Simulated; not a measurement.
## Charge state −1 of Cs_Al in AlN (P6_3mc)

One charge state (−1) of a substitutional impurity in AlN (P6_3mc), run in a cell of 72 host atoms with 1 Al taken out and 1 Cs put in.

Program: an electronic-structure code. Level of theory: plane-wave PAW DFT, r2SCAN; relaxation and single points of a defect supercell at fixed charge in a uniform background. Results are calculated unless marked as measured.

**1. Set-up**

The cell holds 72 atoms: 35 Al, 36 N and 1 Cs. Its edges and angles: a = 9.320 Å, b = 9.320 Å, c = 9.956 Å, α = 90.0°, β = 90.0°, γ = 120.0°. It derives from AlN (space group P6_3mc). Nearest the centre at fractional (0.444, 0.556, 0.500): Cs34 at 0.00 Å, N11 at 1.89 Å, N43 at 1.89 Å, N35 at 1.89 Å, N40 at 1.90 Å, Al9 at 3.07 Å, Al13 at 3.07 Å, Al41 at 3.07 Å. The cell carries charge −1.

Coordinates:

```xyz
72
Lattice="9.3196 0.0000 0.0000 -4.6598 8.0710 0.0000 0.0000 0.0000 9.9565" Properties=species:S:1:pos:R:3 pbc="T T T"
Al    1.5533    0.8968    2.4852
Al    0.0000    1.7936    4.9743
N     1.5533    0.8968    4.3848
N     0.0000    1.7936    1.8957
Al    1.5533    0.8968    7.4634
Al    0.0000    1.7936    9.9525
N     1.5533    0.8968    9.3631
N     0.0000    1.7936    6.8739
Al    0.0000    3.5871    2.4852
Al   -1.5533    4.4839    4.9743
N     0.0000    3.5871    4.3848
N    -1.5533    4.4839    1.8957
Al    0.0000    3.5871    7.4634
Al   -1.5533    4.4839    9.9525
N     0.0000    3.5871    9.3631
N    -1.5533    4.4839    6.8739
Al   -1.5533    6.2774    2.4852
Al   -3.1065    7.1742    4.9743
N    -1.5533    6.2774    4.3848
N    -3.1065    7.1742    1.8957
Al   -1.5533    6.2774    7.4634
Al   -3.1065    7.1742    9.9525
N    -1.5533    6.2774    9.3631
N    -3.1065    7.1742    6.8739
Al    4.6598    0.8968    2.4852
Al    3.1065    1.7936    4.9743
N     4.6598    0.8968    4.3848
N     3.1065    1.7936    1.8957
Al    4.6598    0.8968    7.4634
Al    3.1065    1.7936    9.9525
N     4.6598    0.8968    9.3631
N     3.1065    1.7936    6.8739
Al    3.1065    3.5871    2.4852
Cs    1.5533    4.4839    4.9743
N     3.1065    3.5871    4.3848
N     1.5533    4.4839    1.8957
Al    3.1065    3.5871    7.4634
Al    1.5533    4.4839    9.9525
N     3.1065    3.5871    9.3631
N     1.5533    4.4839    6.8739
Al    1.5533    6.2774    2.4852
Al    0.0000    7.1742    4.9743
N     1.5533    6.2774    4.3848
N     0.0000    7.1742    1.8957
Al    1.5533    6.2774    7.4634
Al    0.0000    7.1742    9.9525
N     1.5533    6.2774    9.3631
N     0.0000    7.1742    6.8739
Al    7.7663    0.8968    2.4852
Al    6.2130    1.7936    4.9743
N     7.7663    0.8968    4.3848
N     6.2130    1.7936    1.8957
Al    7.7663    0.8968    7.4634
Al    6.2130    1.7936    9.9525
N     7.7663    0.8968    9.3631
N     6.2130    1.7936    6.8739
Al    6.2130    3.5871    2.4852
Al    4.6598    4.4839    4.9743
N     6.2130    3.5871    4.3848
N     4.6598    4.4839    1.8957
Al    6.2130    3.5871    7.4634
Al    4.6598    4.4839    9.9525
N     6.2130    3.5871    9.3631
N     4.6598    4.4839    6.8739
Al    4.6598    6.2774    2.4852
Al    3.1065    7.1742    4.9743
N     4.6598    6.2774    4.3848
N     3.1065    7.1742    1.8957
Al    4.6598    6.2774    7.4634
Al    3.1065    7.1742    9.9525
N     4.6598    6.2774    9.3631
N     3.1065    7.1742    6.8739
```

Known beforehand: the electronic dielectric constant, (4.49, 4.49, 4.72), and the static one, (8.15, 8.15, 9.65), computed on the host (DFPT, PBEsol, on the r2SCAN cell), and a cell off the functional's own equilibrium shifts the ionic part.

The cell's shortest repeat is 9.3 Å.

The total moment is held at 1 μB.

**2. Relaxing the atoms, r2SCAN**

Each atom starts 0.05 Å or so off its site in a random direction: a symmetric start keeps its symmetry, and would miss off-centre moves and Jahn–Teller distortions. Forces are taken at one point at (¼, ¼, ¼). The cell holds 1 electron more than the neutral one, with a uniform background that keeps it neutral on the whole. The electron count is odd, so at least one spin is unpaired; this run locks the moment at 1 μB.

qm1_M1.relax/input.yaml

```yaml
crystal:
  lattice:
    - [3.10652185, 3.0e-08, 0.0]
    - [-1.55326095, 2.69032682, 0.0]
    - [0.0, 0.0, 4.97823886]
  atoms:
    - { symbol: Al, position: [0.66666667, 0.33333333, 0.49920333] }
    - { symbol: Al, position: [0.33333333, 0.66666667, 0.99920333] }
    - { symbol: "N", position: [0.66666667, 0.33333333, 0.88079667] }
    - { symbol: "N", position: [0.33333333, 0.66666667, 0.38079667] }
  supercell: [3, 3, 2]
  defects: [{ substitution: { at: 33, symbol: Cs } }]
total_charge: -1
basis:
  ecutwfc: 500
  xc_grid: 2
hamiltonian:
  xc: r2scan
  pseudopotentials: { kind: paw, paw: { folder: soft_1 } }
kpoints:
  mp_grid: { grid: [1, 1, 1], shift: [0.25, 0.25, 0.25] }
magnetization:
  spin_polarized: true
  initial_magnetization: 1
  spin_locking: { lock_magnetization: hard }
scf:
  occupations: { method: fixed }
  max_iter: 80
output:
  forces: true
  charged_corrections: { epsilon: [4.49, 4.49, 4.72], static_epsilon: [8.15, 8.15, 9.65] }
relax:
  f_tol: 0.02
  max_steps: 80
  random_displacement: { amplitude: 0.05, seed: 8890 }
checkpoint:
  write: "../qm1_M1.relax.run"
  compress: false
  write_wavefunctions: true
  write_every: 100000
```

Command:

```bash
$ dft run input.yaml --threads 4 --pin off --max-ram 15073MiB --backend cpu --events-out ev --progress --plain --runs-dir out
```

Numbers of over 12 decimals in the logs are rounded to 6 here.

Log:

```text
[... repeated set-up lines and file paths are left out, and long positions are rounded to six places ...]
Warning: This run holds its total moment fixed (magnetization.spin_locking.lock_magnetization: hard) and mixes its density by anderson or broyden (scf.mixing.algorithm, typed or taken by auto). [...]
Engine: dft, aarch64-unknown-linux-gnu
Pseudopotentials: kind: paw
Pseudopotential: Al, paw, valence charge 3, recommended cutoff 500 eV (meta_gga), soft_1/Al.paw
Pseudopotential: N, paw, valence charge 5, recommended cutoff 500 eV (meta_gga), soft_1/N.paw
Pseudopotential: Cs, paw, valence charge 9, recommended cutoff 500 eV (meta_gga), soft_1/Cs.paw
Functional definition: r2SCAN
  parameter k0 = 0.174
  parameter k1 = 0.065
  parameter a1 = 4.9479
  exchange = r2scan_x(k0 = k0, k1 = k1, a1 = a1)
  correlation = r2scan_c
Crystal: 72 atoms, lattice volume = 748.907 Å³
Basis set: ecut = 500 eV, 18913 PW (Γ), exchange–correlation on 144×144×150 points (8 copies of the dense FFT grid, shifted against one another)
Bands: 220, of which v1, the nominal top of the filled ones, is band 148 counted from 1 (147 counted from 0)
Symmetry: 1 space group operations
k-points: 1
Non-local potential: Al, projectors of the file, l = 0: 2, l = 1: 2, l = 2: 1
Non-local potential: N, projectors of the file, l = 0: 2, l = 1: 2, l = 2: 1
Non-local potential: Cs, projectors of the file, l = 0: 3, l = 1: 2, l = 2: 2, l = 3: 2
PAW form: soft (Blöchl's): semilocal exchange-correlation on the pseudo side does not see the compensation charge
PAW frozen core: Al, regenerated for the run's functional (the file was generated under x = pbe(κ = 0.804, μ = 0.219515), c = pbe(β = 0.066725))
PAW frozen core: N, regenerated for the run's functional (the file was generated under x = pbe(κ = 0.804, μ = 0.219515), c = pbe(β = 0.066725))
PAW frozen core: Cs, regenerated for the run's functional (the file was generated under x = pbe(κ = 0.804, μ = 0.219515), c = pbe(β = 0.066725))
PAW one-centre angular grid: Al, 302 points (default); XC on 160 Gauss nodes
PAW one-centre angular grid: N, 302 points (default); XC on 160 Gauss nodes
PAW one-centre angular grid: Cs, 302 points (default); XC on 160 Gauss nodes
Initial density: superposition of atomic densities (chi_scale 0.1, normalization cell, long waves kept (reshape's long-wave potential 0.16 eV rms))
Starting moments: Σ|m| = 1 μB on 72 of 72 sites
Initial wavefunctions: pseudopotential atomic-orbital guess
Functional: x = r2scan, c = r2scan; τ floored in thin density (d = 2e-4 eV/Å³)
SCF iter   1: F=—  HF=-38574.116497 eV  |F-HF|=—  |Δ(HF+E_count)|=         —  Δρ=6.72e-2 (↑6.72e-2 ↓6.61e-2)  dr2=1.75e2  dr2_τ=4.98e0  dr2_m=1.74e-1  M=1.000 μB ∫|m|=1.022 μB  β_m=1.20  ethr=3.10e-3  ⟨swp⟩=5.0  Hψ=1505  notcnv=0  defer=140
preconditioner: auto → Resta (q_TF=auto, 2.336 Å⁻¹)  ε∞=3.4  [insulator: Δε(μ)=0.384 eV  Ē_g=15.142 eV  n_scr=162 (ndim 8)  ℏωp=23.2 eV  f_vac=0.000  ε∞_Penn≈3.4]
spin=Collinear: Resta preconditioning applied to the charge; magnetization (m = ρ↑ − ρ↓) channel mixes plain (no charge-response kernel on spin).
SCF iter   2: F=—  HF=-38540.527556 eV  |F-HF|=—  |Δ(HF+E_count)|=    3.36e1  Δρ=3.48e-2 (↑3.48e-2 ↓3.48e-2)  dr2=5.00e1  dr2_τ=3.64e-1  dr2_m=4.06e-3  M=1.000 μB ∫|m|=1.149 μB  β_m=1.20  ethr=3.10e-3  ⟨swp⟩=3.0  Hψ=769  notcnv=0  defer=140  κ⁻¹=1.0e0(r=1)
SCF iter   3: F=—  HF=-38535.000114 eV  |F-HF|=—  |Δ(HF+E_count)|=    5.53e0  Δρ=1.76e-2 (↑1.76e-2 ↓1.75e-2)  dr2=5.76e0  dr2_τ=6.18e-2  dr2_m=2.74e-3  M=1.000 μB ∫|m|=1.197 μB  β_m=1.20  ethr=3.10e-3  ⟨swp⟩=3.0  Hψ=771  notcnv=0  defer=137  κ⁻¹=6.7e-2(r=2)
SCF iter   4: F=—  HF=-38535.548989 eV  |F-HF|=—  |Δ(HF+E_count)|=   5.49e-1  Δρ=1.18e-2 (↑1.18e-2 ↓1.18e-2)  dr2=2.20e0  dr2_τ=3.00e-2  dr2_m=2.87e-4  M=1.000 μB ∫|m|=1.188 μB  β_m=1.20  ethr=1.95e-3  ⟨swp⟩=2.0  Hψ=461  notcnv=0  defer=140  κ⁻¹=6.4e-3(r=3)
SCF iter   5: F=—  HF=-38535.706391 eV  |F-HF|=—  |Δ(HF+E_count)|=   1.57e-1  Δρ=1.97e-3 (↑1.97e-3 ↓1.77e-3)  dr2=7.45e-2  dr2_τ=1.15e-3  dr2_m=1.03e-3  M=1.000 μB ∫|m|=1.170 μB  β_m=1.20  ethr=7.46e-4  ⟨swp⟩=3.0  Hψ=576  notcnv=0  defer=138  κ⁻¹=2.1e-4(r=4)
SCF iter   6: F=—  HF=-38535.708254 eV  |F-HF|=—  |Δ(HF+E_count)|=   1.86e-3  Δρ=8.37e-4 (↑8.19e-4 ↓8.37e-4)  dr2=1.36e-2  dr2_τ=2.94e-4  dr2_m=2.24e-4  M=1.000 μB ∫|m|=1.178 μB  β_m=1.20  ethr=2.52e-5  ⟨swp⟩=2.5  Hψ=608  notcnv=0  defer=141  κ⁻¹=1.4e-4(r=5)
SCF iter   7: F=—  HF=-38535.711000 eV  |F-HF|=—  |Δ(HF+E_count)|=   2.75e-3  Δρ=5.14e-4 (↑5.04e-4 ↓5.14e-4)  dr2=4.55e-3  dr2_τ=6.54e-5  dr2_m=1.79e-5  M=1.000 μB ∫|m|=1.177 μB  β_m=1.20  ethr=4.61e-6  ⟨swp⟩=2.0  Hψ=535  notcnv=0  defer=141  κ⁻¹=2.0e-5(r=6)
SCF iter   8: F=—  HF=-38535.711165 eV  |F-HF|=—  |Δ(HF+E_count)|=   1.66e-4  Δρ=2.30e-4 (↑2.30e-4 ↓2.20e-4)  dr2=8.52e-4  dr2_τ=1.28e-5  dr2_m=1.41e-5  M=1.000 μB ∫|m|=1.175 μB  β_m=1.20  ethr=1.54e-6  ⟨swp⟩=2.5  Hψ=739  notcnv=0  defer=141  κ⁻¹=7.1e-6(r=7)
SCF iter   9: F=—  HF=-38535.711431 eV  |F-HF|=—  |Δ(HF+E_count)|=   2.65e-4  Δρ=8.53e-5 (↑8.44e-5 ↓8.53e-5)  dr2=1.88e-4  dr2_τ=1.60e-6  dr2_m=7.18e-7  M=1.000 μB ∫|m|=1.174 μB  β_m=1.20  ethr=2.89e-7  ⟨swp⟩=3.0  Hψ=603  notcnv=0  defer=141  κ⁻¹=9.1e-7(r=8)
SCF iter  10: F=—  HF=-38535.711475 eV  |F-HF|=—  |Δ(HF+E_count)|=   4.37e-5  Δρ=2.77e-5 (↑2.77e-5 ↓2.69e-5)  dr2=1.65e-5  dr2_τ=2.52e-7  dr2_m=2.51e-7  M=1.000 μB ∫|m|=1.174 μB  β_m=1.20  ethr=6.36e-8  ⟨swp⟩=2.0  Hψ=603  notcnv=0  defer=141  κ⁻¹=1.9e-7(r=8)
SCF iter  11: F=-38535.711470 eV  HF=-38535.711472 eV  |F-HF|=1.71e-6  |Δ(HF+E_count)|=   2.57e-6  Δρ=1.56e-5 (↑1.52e-5 ↓1.56e-5)  dr2=4.34e-6  dr2_τ=9.98e-8  dr2_m=4.17e-8  M=1.000 μB ∫|m|=1.175 μB  ethr=3.39e-9  ⟨swp⟩=3.0  Hψ=1038  notcnv=0
SCF 1 converged in 11 iterations: F = -38535.711470 eV  dr2 = 4.34e-6
  greatest PAW one-centre occupation: 0.948 electrons in one spin orbital (limit 2), on the Cs atom at site 33 (counted from 0), in its partial waves of l = 0
relax step   1: F+E_penalty+E_count = -38535.71147036 eV  Δ(F+E_penalty+E_count) = +0.000e0 eV  max|allowed force component| = 1.325e1 eV/Å  Δτ_max = 0.0000 Å  (11 SCF iters, dr2 threshold 1.00e-5 eV, accepted)
[... the SCF cycles and remarks between the steps are left out from here to the last step ...]
relax step   2: F+E_penalty+E_count = -38544.21737318 eV  Δ(F+E_penalty+E_count) = -8.506e0 eV  max|allowed force component| = 7.432e0 eV/Å  Δτ_max = 0.1948 Å  (8 SCF iters, dr2 threshold 1.00e-4 eV, accepted)
[...]
SCF iter   2: F=—  HF=-38550.800455 eV  |F-HF|=—  |Δ(HF+E_count)|=   5.02e-5  Δρ=4.91e-5 (↑4.80e-5 ↓4.91e-5)  dr2=6.64e-5  dr2_τ=2.67e-7  dr2_m=2.56e-7  M=1.000 μB ∫|m|=1.155 μB  β_m=1.20  ethr=4.30e-8  ⟨swp⟩=2.0  Hψ=752  notcnv=0  defer=132  κ⁻¹=1.0e0(r=1)
SCF iter   3: F=—  HF=-38550.799922 eV  |F-HF|=—  |Δ(HF+E_count)|=   5.32e-4  Δρ=2.92e-5 (↑2.89e-5 ↓2.92e-5)  dr2=2.25e-5  dr2_τ=1.13e-7  dr2_m=4.75e-8  M=1.000 μB ∫|m|=1.155 μB  β_m=1.20  ethr=2.25e-8  ⟨swp⟩=2.0  Hψ=533  notcnv=0  defer=132  κ⁻¹=1.0e-1(r=2)
SCF iter   4: F=—  HF=-38550.799921 eV  |F-HF|=—  |Δ(HF+E_count)|=   9.11e-7  Δρ=9.56e-6 (↑9.56e-6 ↓8.93e-6)  dr2=1.77e-6  dr2_τ=1.77e-8  dr2_m=2.94e-8  M=1.000 μB ∫|m|=1.155 μB  β_m=1.20  ethr=7.62e-9  ⟨swp⟩=2.0  Hψ=569  notcnv=0  defer=132  κ⁻¹=6.5e-3(r=3)
SCF iter   5: F=—  HF=-38550.799922 eV  |F-HF|=—  |Δ(HF+E_count)|=   3.51e-7  Δρ=4.83e-6 (↑4.83e-6 ↓4.73e-6)  dr2=4.70e-7  dr2_τ=4.36e-9  dr2_m=6.91e-9  M=1.000 μB ∫|m|=1.155 μB  β_m=1.20  ethr=6.01e-10  ⟨swp⟩=2.0  Hψ=534  notcnv=0  defer=132  κ⁻¹=2.6e-3(r=4)
SCF iter   6: F=—  HF=-38550.799922 eV  |F-HF|=—  |Δ(HF+E_count)|=   1.14e-7  Δρ=2.21e-6 (↑2.11e-6 ↓2.21e-6)  dr2=8.91e-8  dr2_τ=1.07e-9  dr2_m=2.15e-9  M=1.000 μB ∫|m|=1.155 μB  β_m=1.20  ethr=3.39e-11  ⟨swp⟩=2.0  Hψ=1059  notcnv=0  κ⁻¹=3.9e-4(r=5)
SCF iter   7: F=-38550.799922 eV  HF=-38550.799922 eV  |F-HF|=5.04e-9  |Δ(HF+E_count)|=   3.78e-8  Δρ=7.15e-7 (↑7.15e-7 ↓7.14e-7)  dr2=9.27e-9  dr2_τ=1.26e-10  dr2_m=1.48e-10  M=1.000 μB ∫|m|=1.155 μB  ethr=3.02e-11  ⟨swp⟩=3.0  Hψ=1038  notcnv=0
SCF 12 converged in 7 iterations: F = -38550.799922 eV  dr2 = 9.27e-9
relax step  12: F+E_penalty+E_count = -38550.79992170 eV  Δ(F+E_penalty+E_count) = -1.261e-4 eV  max|allowed force component| = 1.075e-2 eV/Å  Δτ_max = 0.0026 Å  (7 SCF iters, accepted)
NSCF: frozen V_eff on 1 k-points
the band table was solved once a step of the walk had ended and its energy, with any forces and stress, was formed, with the checks that follow a solve (2347 applications of the Hamiltonian). They found nothing against the state; [...]
iter 1 solved again at ethr=3.13e-12 eV; its pass at ethr=3.10e-3 eV (dr2=9.24e-9 eV) is discarded
SCF iter   1: F=—  HF=-38550.799922 eV  |F-HF|=—  |Δ(HF+E_count)|=         —  Δρ=7.15e-7 (↑7.15e-7 ↓7.14e-7)  dr2=9.27e-9  dr2_τ=1.25e-10  dr2_m=1.47e-10  M=1.000 μB ∫|m|=1.155 μB  β_m=1.20  ethr=3.13e-12  ⟨swp⟩=1.0  Hψ=1220  notcnv=0
SCF iter   2: F=-38550.799922 eV  HF=-38550.799922 eV  |F-HF|=3.60e-9  |Δ(HF+E_count)|=   3.09e-9  Δρ=5.14e-7 (↑5.12e-7 ↓5.14e-7)  dr2=4.69e-9  dr2_τ=5.78e-11  dr2_m=8.55e-12  M=1.000 μB ∫|m|=1.155 μB  ethr=3.13e-12  ⟨swp⟩=2.0  Hψ=743  notcnv=0
SCF 13 converged in 2 iterations: F = -38550.799922 eV  dr2 = 4.69e-9
NSCF: frozen V_eff on 1 k-points
the band table was solved once a step of the walk had ended and its energy, with any forces and stress, was formed, with the checks that follow a solve (1580 applications of the Hamiltonian). They found nothing against the state; [...]
SCF converged after 2 iterations
Stability not checked: this state was not tested for a lower state beside it, because the mixer in use, unlike msr1, does not test its closes by its own steps (another_mixer; see scf.mixing.algorithm and scf.lower_state_search)
Magnetization: 1.0000 μB (148.0000 up, 147.0000 down)
Absolute magnetization: 1.1554 μB (∫|ρ↑−ρ↓|, with the PAW one-centre terms)
Spin contamination: 0.0064 ħ² per cell (⟨S²⟩ above its minimum at these occupations)
Per-site moments (μB) at R_I (Å): [(2.6280023392745578e-5, 0.768583), (-3.9522965151859684e-5, 0.745450), (0.00063501, 0.774968), [... 69 left out ...]
Free energy (F): -38550.799922 eV
Harris-Foulkes:  -38550.799922 eV  (|F-HF|=3.60e-9)
Internal energy: -38550.799922 eV  (E = F + TS)
E sigma→0 (E₀):  -38550.799922 eV
Fermi energy:    8.798326 (↑ 8.729424, ↓ 8.798326) eV
--- Per-component energies (eV) ---
  E_band       = 490.769076
  E_kinetic    = 5850.414632
  E_local      = -7598.758436  (includes V_loc(G=0)·N_el)
  E_nonlocal   = 1593.275641
  E_hartree    = 2848.925551
  E_xc         = -3621.465364
  E_vxc        = -4392.261619  (∫ρ·V_xc dr)
  E_paw        = -26395.623801  (= ΣΔE_a)
  E_vpaw       = -892.468649  (= ΣTr[D̂ρ^β])
  E_aug_tail   = 0.000317  (compensation charges beyond the density's cutoff)
  E_vtau       = 232.715991  (kinetic-family band-sum trace: ∫τ·v_τ [+ j·A + Jᵃ·Aᵃ] dr)
  E_ewald      = -11224.450225
  E_core_change = -3.118236  (= ΣΔE_core)
  E_smearing   = -0.000000  (= −TS)
  E_closure    = 0.000000  (closes the sum)
  E_deformation_potential = -17.741588  (in the stress; not in F)
  Σ components = -38550.799922   (vs F -38550.799922, Δ=0.00e0)
--- Forces (eV/Å), atoms counted from 1 ---
  atom   1  Al    -0.00114968     0.00204640     0.00132846
  atom   2  Al     0.00199270     0.00019232    -0.00065209
  [... 6 atoms left out ...]
  atom   9  Al     0.00309435     0.00107348    -0.00056792
  [... 1 atom left out ...]
  atom  11  N     -0.00513566    -0.00100099     0.00018251
  [... 1 atom left out ...]
  atom  13  Al     0.00174230     0.00038317    -0.00000353
  [... 20 atoms left out ...]
  atom  34  Cs     0.00469016    -0.00379854    -0.01026430
  atom  35  N      0.00353994    -0.00113539     0.00321791
  [... 1 atom left out ...]
  atom  37  Al    -0.00057571     0.00049483    -0.00269970
  [... 2 atoms left out ...]
  atom  40  N     -0.00094875    -0.00081001     0.01109349
  atom  41  Al     0.00007747    -0.00301874    -0.00772237
  [... 1 atom left out ...]
  atom  43  N     -0.00131190    -0.00173511     0.00683133
  [... 1 atom left out ...]
  atom  45  Al     0.00024586    -0.00201077     0.00006460
  [... 27 atoms left out ...]
  max |Σ_I F_I| component: 3.49e-2 eV/Å
--- Charged-cell corrections in eV (Makov–Payne, q = -1.000 e, ε = [8.150, 8.150, 9.650]) ---
  F (periodic)     = -38550.799922  (uncorrected; the corrections below are reported, never added to it)
  E_corr1          = +0.262777  (monopole, q²α_M/2ε̄L, of the cell on which ε is isotropic)
  F Makov-Payne    = -38550.537144  (F + E_corr1; no measured alignment; for a localised charge, not one spread in a band: unchecked)
  no potential alignment in this run, which stands beside a crystal: run the host's input off dft write-host-input, and read the two finished runs by dft place-levels (neither reads a slab, a wire or a sheet, whose cell leaves a vacuum)
--- Band table (eV) ---
  k-point 0 ↑: bands = ["-12.9071", "-8.5433", "-8.3504", "-8.2024", [... 212 left out ...] "18.3281", "18.4092", "18.5569", "18.6509"]
  k-point 0 ↓: bands = ["-12.7763", "-8.5192", "-8.2691", "-8.1744", [... 212 left out ...] "18.3378", "18.4275", "18.5687", "18.7011"]
--- Relaxed structure (12 steps of the walk, 11 accepted, 0 SCFs on fresh bases) ---
  F+E_penalty+E_count = -38550.79992170 eV   max|allowed force component| = 1.075e-2 eV/Å
  atoms:
    - { symbol: Al, position: [0.222217, 0.110846, 0.249016] }
    - { symbol: Al, position: [0.107130, 0.223733, 0.496371] }
    [... 6 atoms left out ...]
    - { symbol: Al, position: [0.218284, 0.443087, 0.240358] }
    [... 1 atom left out ...]
    - { symbol: N, position: [0.176082, 0.423244, 0.419190] }
    [... 1 atom left out ...]
    - { symbol: Al, position: [0.215648, 0.441904, 0.765279] }
    [... 20 atoms left out ...]
    - { symbol: Cs, position: [0.457867, 0.542883, 0.517545] }
    - { symbol: N, position: [0.588115, 0.412180, 0.412905] }
    [... 1 atom left out ...]
    - { symbol: Al, position: [0.558758, 0.441582, 0.767244] }
    [... 2 atoms left out ...]
    - { symbol: N, position: [0.444165, 0.556220, 0.770950] }
    - { symbol: Al, position: [0.557322, 0.782168, 0.240295] }
    [... 1 atom left out ...]
    - { symbol: N, position: [0.577348, 0.824664, 0.419028] }
    [... 1 atom left out ...]
    - { symbol: Al, position: [0.558444, 0.784736, 0.765277] }
    [... 27 atoms left out ...]
```

Wall time 6 min (4 threads of Arm Neoverse V1, shared host); peak memory 2.7 GiB.

Relaxation path:

| step | energy less that of the first step (eV) | largest force component (eV/Å) |
| --- | --- | --- |
| 1 | 0.0000 | 13.2514 |
| 2 | -8.5059 | 7.4320 |
| 3 | -12.9308 | 3.3650 |
| 4 | -14.6441 | 1.1477 |
| 5 | -14.9540 | 0.8756 |
| 6 | -15.0258 | 0.3411 |
| 7 | -15.0718 | 0.2249 |
| 8 | -14.7555 | 1.3899 |
| 9 | -15.0848 | 0.1409 |
| 10 | -15.0875 | 0.0885 |
| 11 | -15.0883 | 0.0222 |
| 12 | -15.0885 | 0.0108 |

Relaxation step 8 was tried and not accepted.

The atoms that moved most (Å, from the sites as typed, ahead of the random displacement, the mean shift of all atoms taken out):

| atom | dx | dy | dz | length |
| --- | --- | --- | --- | --- |
| N40 | -0.012 | 0.007 | 0.803 | 0.803 |
| N35 | 0.447 | -0.259 | -0.273 | 0.584 |
| N43 | -0.022 | 0.380 | -0.212 | 0.436 |
| N11 | -0.338 | -0.169 | -0.210 | 0.432 |
| Cs34 | 0.178 | -0.101 | 0.180 | 0.272 |
| Al33 | 0.037 | -0.021 | -0.208 | 0.212 |
| Al38 | -0.017 | 0.010 | -0.191 | 0.192 |
| Al37 | 0.037 | -0.021 | 0.177 | 0.182 |

The largest force component ends at 0.0108 eV/Å, within the tolerance of 0.02 eV/Å. The energy fell by 15.09 eV, counted from the randomly displaced start.

Neighbours of Cs34 at the end:

| atom | distance (Å) |
| --- | --- |
| N35 | 2.350 |
| N11 | 2.484 |
| N43 | 2.485 |
| N40 | 2.532 |
| Al37 | 2.974 |
| Al58 | 3.012 |
| Al26 | 3.014 |
| Al66 | 3.136 |
| Al2 | 3.139 |
| Al45 | 3.151 |
| Al13 | 3.153 |

(Part 1 of 2 ends here.)

[Logs are printed without paths, hosts, clocks, repeated set-up lines and the standing remarks that a program may print on its own settings, such as how far it seeks lower states.]

[Hosts, paths, dates, database ids (printed as entryN), source tags and the programs' standing remarks are cut or masked in the printed files.]

[A defect's name tells the site on which it was built; relaxed atoms can leave that site.]

[For some hosts the program warned that the k-mesh of the response run may be too coarse for force constants and the static dielectric constant; such warnings are not shown here.]
